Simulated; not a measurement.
## Ge (Fd-3m, 2 atoms in the cell): pressure against volume, fitted and tested on a withheld row

System: Ge (Fd-3m, 2 atoms in the cell), 2 Ge in the cell. From the study “Ge (Fd-3m, 2 atoms in the cell): zone-centre modes under pressure”.

Method: DFT r2SCAN, scalar-relativistic, plane waves, PAW; PAW set soft_1. Settings shared by all rows: cutoff 500 eV, 12×12×12 k-mesh, Gaussian occupations, smearing width 0.02 eV. The PAW files were made for PBE; the program adapts parts of them to the functional of the run, but their partial waves stay those of PBE, an approximation that was not tested in this session. Only the zone centre was solved, so an instability at another wavevector cannot show here. The k mesh is shifted off Γ, so the gap on the mesh misses a band edge that lies there. The shift also lowers the symmetry that the program can use, which splits degenerate modes slightly; labels are left out.

Each row is one cell with its response, relaxed at fixed volume as far as symmetry leaves anything free; energies are extrapolated to zero smearing, and E0 is that at rest; shape and atoms are relaxed in each cell where symmetry leaves them free; all runs use 12×12×12 k points and Gaussian smearing of 0.02 eV.

Results; the value marked ? is withheld:

| volume (Å³/atom) | pressure (GPa) |
| --- | --- |
| 20.549 | 9.65 |
| 21.005 | 7.25 |
| 21.462 | ? |
| 21.919 | 3.21 |
| 22.375 | 1.51 |
| 22.604 | 0.74 |
| 22.832 | 0.00 |
| 23.289 | -1.34 |
| 23.745 | -2.54 |
| 24.202 | -3.61 |

Choose a law, fit it, and give the withheld pressure (volume = 21.462 Å³/atom).

**Law.** The bulk modulus is B = −dP/d ln V, and it changes with volume, so the pressure is fitted as a parabola in u = ln(V/22.604). In symbols, P = c0 + c1 u + c2 u², with pressure in GPa.

**Fit.** Least squares on 9 rows gives c0 = 0.72939, c1 = -75.7268 and c2 = 184.442.

| volume (Å³/atom) | u | computed | fit | computed − fit |
| --- | --- | --- | --- | --- |
| 20.549 | -0.095315 | 9.65 | 9.623 | 0.027 |
| 21.005 | -0.073366 | 7.25 | 7.278 | -0.028 |
| 21.919 | -0.030773 | 3.21 | 3.234 | -0.024 |
| 22.375 | -0.010183 | 1.51 | 1.520 | -0.010 |
| 22.604 | 0 | 0.74 | 0.729 | 0.011 |
| 22.832 | 0.010036 | 0.00 | -0.012 | 0.012 |
| 23.289 | 0.029854 | -1.34 | -1.367 | 0.027 |
| 23.745 | 0.049245 | -2.54 | -2.552 | 0.012 |
| 24.202 | 0.068308 | -3.61 | -3.583 | -0.027 |

At V = 22.604, where u = 0, the slope gives B = −dP/d ln V = 75.7 GPa. The fit crosses zero pressure at u = 0.00987, V = 22.83 Å³/atom.

**Prediction.** At volume = 21.462 Å³/atom, u = -0.051843, so the law predicts 5.151 GPa. The computed value is 5.12 GPa, 0.031 below the prediction (0.6 % of it). The row lies between fitted rows, so this is an interpolation. The miss is 1.5 times the rms residual of the fit, 0.021.

Wall times in the study that this comes from, which may hold more runs than are used here (r2SCAN, Ge, 2 atoms, k-mesh 12×12×12, cutoff 500 eV), all on 4 threads of Intel Xeon 6975P-C (Granite Rapids), shared host:

| run | runs | wall time |
| --- | --- | --- |
| cell relaxation | 11 | 4.9 to 10 s each |
| DFPT phonons | 10 | 28 to 33 s each |

[Hosts, paths, dates, database ids (printed as entryN), source tags and the programs' standing remarks are cut or masked in the printed files.]
